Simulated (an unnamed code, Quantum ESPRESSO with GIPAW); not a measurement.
# 17O assignment in BaTiO3 (Barioperovskite)

The values are calculated: DFT, PBEsol, plane-wave PAW (pslibrary 1.0.0 recipes), scalar-relativistic, GIPAW shieldings (Quantum ESPRESSO with GIPAW, a patched development version); field gradients by the unnamed code. Shieldings are without the macroscopic shape term, which is common to all sites.

```xyz
5
Lattice="3.9855 0.0000 0.0000 0.0000 2.8369 2.8451 0.0000 -2.8369 2.8451" Properties=species:S:1:pos:R:3 pbc="T T T"
Ba    0.0000    0.0000    0.0390
Ti    1.9928    0.0000    2.9601
O     1.9928    1.3932    4.2041
O     1.9928   -1.3932    4.2041
O     0.0000    0.0000    2.8008
```

The cell is an entry of the Crystallography Open Database; it need not be the form that is stable at ambient conditions. The coordinates shown are those after relaxation (atoms relaxed).

The O sites:

```tsv
site	atom no.	atoms in cell	site symmetry	surroundings	bonds (Å)
O(1)	3	2	m	bound to Ti2Ba4	1.87 to 2.87
O(2)	5	1	mm2	bound to Ti2Ba4	2.00 to 2.93
```

The lines to be assigned:

```tsv
line	σ_iso (ppm)	relative area	span (ppm)	skew	|C_Q| (MHz)	η_Q
A	-323.1	1	436.9	0.92	1.70	0.02
B	-351.9	2	522.7	0.83	1.15	0.01
```

Simulated spectrum: 17O fast MAS, 9.4 T (54.3 MHz), central transition to second order, lines broadened by 1.5 ppm; the axis counts ppm from the isotropic position of the most shielded site, as −Δσ; rigid lattice, with dipolar and J couplings and satellite transitions left out.

offset (ppm), intensity and a bar:
```
     35.5       0.00 
     33.7       0.00 
     31.9       0.01 
     30.1       0.02 #
     28.5       0.34 ##########
     27.2       1.00 ##############################
     26.7       0.92 ############################
     24.9       0.85 ##########################
     23.2       0.18 #####
     21.4       0.03 #
     19.6       0.01 
     18.0       0.00 
     16.2       0.00 
     14.4       0.00 
     12.6       0.00 
     10.9       0.00 
      9.1       0.00 
      7.3       0.00 
      5.7       0.00 
      3.9       0.00 
      2.1       0.00 
      0.4       0.01 
     -1.4       0.10 ###
     -2.6       0.32 ##########
     -3.2       0.29 #########
     -5.0       0.19 ######
     -6.6       0.19 ######
     -8.4       0.26 ########
     -8.7       0.26 ########
    -10.2       0.07 ##
    -11.9       0.03 #
    -13.7       0.03 #
    -15.5       0.00 
    -17.1       0.00 
    -18.9       0.00 
    -20.7       0.00 
    -22.4       0.00
```

Most prominent maxima (ppm: height): 27.2: 1.00, -2.6: 0.32, -8.7: 0.26.

**Question.** Which site gives which line?

By the calculation: A is O(2) (bound to Ti2Ba4); B is O(1) (bound to Ti2Ba4). The areas settle A and B, whose multiplicities are unique.

Wall times in the study that this comes from, which may hold more runs than are used here (PBEsol, BaTiO3, 5 atoms, k-mesh 7×7×7), on shared hosts:

| program | run | cutoff | hardware | wall time |
| --- | --- | --- | --- | --- |
| unnamed code | SCF and fields at the nuclei | 420 eV | 4 threads of Arm Neoverse V2 | 3.9 s |

Each time is that of one step. Some steps read the files of earlier runs, which need not all be listed here.

[Banner, clock, file and message-heading lines were taken out of the pw.x and gipaw.x logs.]

[Logs are printed without paths, hosts, clocks, repeated set-up lines and the standing remarks that a program may print on its own settings, such as how far it seeks lower states.]

[Hosts, paths, dates, database ids (printed as entryN), source tags and the programs' standing remarks are cut or masked in the printed files.]

[This study's Quantum ESPRESSO runs used a patched development version (8.0dev).]
